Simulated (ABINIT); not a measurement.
Two runs on SnO2 (Pnnm).

```cif
data_structure
_symmetry_space_group_name_H-M 'P 1'
_symmetry_Int_Tables_number 1
_cell_length_a 4.7880
_cell_length_b 4.8666
_cell_length_c 3.2409
_cell_angle_alpha 90.000
_cell_angle_beta 90.000
_cell_angle_gamma 90.000
_cell_volume 75.52
loop_
_atom_site_label
_atom_site_type_symbol
_atom_site_fract_x
_atom_site_fract_y
_atom_site_fract_z
_atom_site_occupancy
Sn1 Sn 0.50000 0.50000 0.50000 1
Sn2 Sn 0.00000 0.00000 0.00000 1
O3 O 0.29185 0.32104 0.00000 1
O4 O 0.79185 0.17896 0.50000 1
O5 O 0.20814 0.82104 0.50000 1
O6 O 0.70815 0.67896 0.00000 1
```

The cell and positions are those that the Materials Project relaxed with its own functionals (PBE, PBE+U or r2SCAN), kept fixed. This is not the form that SnO2 usually takes at ambient conditions.

The first (ABINIT, G0W0 on LDA, norm-conserving files, 2×2×4 mesh, 72 bands, screening to 50.3 eV, Godby-Needs plasmon pole) moved the gap on the mesh from 0.68 eV to 2.14 eV.

**Question.** What gap does the second give (ABINIT, G0W0 on LDA, norm-conserving files, 2×2×4 mesh, 94 bands, screening to 68.6 eV, Godby-Needs plasmon pole)?

2.01 eV, that is −0.13 eV from the first. More bands and a higher cutoff deepen the correlation part, unequally for the two edges.

The 2×2×4 mesh is coarse for this cell, which bears on the long-range parts of exchange and screening.

The many-body steps are scalar-relativistic: spin-orbit coupling is not in them.

Wall times in the study that this comes from, which may hold more runs than are used here (ABINIT, LDA, SnO2, 6 atoms, cutoff 42 Ha), all on 8 MPI ranks of Arm Neoverse V2, shared host:

| run | k-mesh | bands | screening cutoff | frequencies | wall time |
| --- | --- | --- | --- | --- | --- |
| SCF | 4×4×6 | – | – | – | 51 s |
| states at fixed density | 2×2×4 | 374 | – | – | 4.1 min |
| screening | 2×2×4 | 72 | 1.9 Ha | plasmon pole | 18 s |
| G0W0 self-energy | 2×2×4 | 72 | 1.9 Ha | plasmon pole | 5.6 s |
| screening | 2×2×4 | 94 | 2.5 Ha | plasmon pole | 30 s |
| G0W0 self-energy | 2×2×4 | 94 | 2.5 Ha | plasmon pole | 7.2 s |

Each time is that of one step. Some steps read the files of earlier runs, which need not all be listed here.

[Paths, hosts, dates, memory and timing lines, banners, echoed tables and standing remarks are left out of the program output.]

[Logs are printed without paths, hosts, clocks, repeated set-up lines and the standing remarks that a program may print on its own settings, such as how far it seeks lower states.]

[Runs of the session that timed out or met a known fault of the program may be left out.]

[Hosts, paths, dates, database ids (printed as entryN), source tags and the programs' standing remarks are cut or masked in the printed files.]

[G0W0 gaps are taken among the corrected bands and points alone; a level outside them can change the order at an edge.]

[Where the unnamed code stands beside ABINIT at settings called matched, ABINIT's density can come from a denser mesh and the files from another edition; pairs whose starting gaps differed by over 0.03 eV were left out, so agreement reads better than it is.]
